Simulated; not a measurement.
## BaF2 (Frankdicksonite, Fm-3m): vibrational entropy S against temperature, fitted and tested on a withheld row

System: BaF2 (Frankdicksonite, Fm-3m), 1 Ba and 2 F in the cell. Cell as run: a = 4.274, b = 4.274, c = 4.274 Å, angles 60.0, 60.0, 60.0°, 3 atoms. From the study “Lattice dynamics of BaF2 (Frankdicksonite, Fm-3m)”.

Method: DFT LDA, scalar-relativistic, plane waves, PAW. Settings shared by all rows: cutoff 420 eV, 8×8×8 k-mesh, 4×4×4 q-mesh, fixed occupations. The program's warnings: phonon interpolation lacks quadrupole term. Without the field, the optical modes at Γ span 200 to 255 cm⁻¹. With the macroscopic field of the longitudinal modes the top of the zone-centre spectrum lies at 353 cm⁻¹, against 255 cm⁻¹ without it. Spin-orbit coupling is left out, which can matter for the heavy elements here. These are harmonic frequencies at zero temperature: anharmonic shifts, linewidths and thermal expansion are left out.

Harmonic thermodynamic functions per atom, from the density of states. Interpolated from a 4×4×4 q mesh.

The table, with one value held back:

```
temperature (K)  vibrational entropy S (J/mol-atom/K)
              0                                  0.00
             50                                  2.72
            100                                  9.33
            200                                 21.73
            300                                 30.71
            400                                 37.47
            500                                 42.84
            600                                     ?
            700                                 51.06
            800                                 54.34
            900                                 57.25
           1000                                 59.86
```

Choose a law, fit it, and give the withheld vibrational entropy S (temperature = 600 K).

**Law.** At high temperature the harmonic entropy is S = 3R [ln(T/θ₀) + 1] + b/T², with kθ₀ the geometric mean of ħω, so S − 3R ln T is a straight line in 1/T² (3R = 24.943 J/(mol K), T in K). Only rows from 300 K up are used. In symbols, S − 3R ln T = c0 + c1 (10⁴/T²), with vibrational entropy S in J/mol-atom/K.

**Fit.** Least squares on 7 rows: the means are 0.0388556 for 10⁴/T² and -112.189 for S − 3R ln T; the sums about the means are Sxx = 0.00819644 and Sxy = 0.0716534. So c1 = Sxy/Sxx = 8.742 and c0 = -112.189 − c1 × 0.0388556 = -112.529.

```
temperature (K)    10⁴/T²  S − 3R ln T  computed     fit  computed − fit
            300   0.11111    -111.5617     30.71  30.714          -0.004
            400    0.0625    -111.9775     37.47  37.465           0.005
            500      0.04    -112.1735     42.84  42.834           0.006
            700  0.020408    -112.3462     51.06  51.056           0.004
            800  0.015625    -112.3969     54.34  54.345          -0.005
            900  0.012346    -112.4249     57.25  57.254          -0.004
           1000      0.01    -112.4429     59.86  59.861          -0.001
```

The intercept is 3R (1 − ln θ₀), so θ₀ = exp(1 − c0/3R) = 247 K, or 172 cm⁻¹.

**Prediction.** At temperature = 600 K, 10⁴/T² = 0.027778, the fit gives S − 3R ln T = -112.2862, so the law predicts 47.275 J/mol-atom/K. The computed value is 47.28 J/mol-atom/K, within one unit of its last digit of the prediction. The row lies between fitted rows, so this is an interpolation.

The run (DFPT phonons, LDA, BaF2, 3 atoms, k-mesh 8×8×8, cutoff 420 eV, q-mesh 4×4×4) took 3.5 min on 4 threads of Arm Neoverse N1, shared host.

[Logs are printed without paths, hosts, clocks, repeated set-up lines and the standing remarks that a program may print on its own settings, such as how far it seeks lower states.]

[Hosts, paths, dates, database ids (printed as entryN), source tags and the programs' standing remarks are cut or masked in the printed files.]
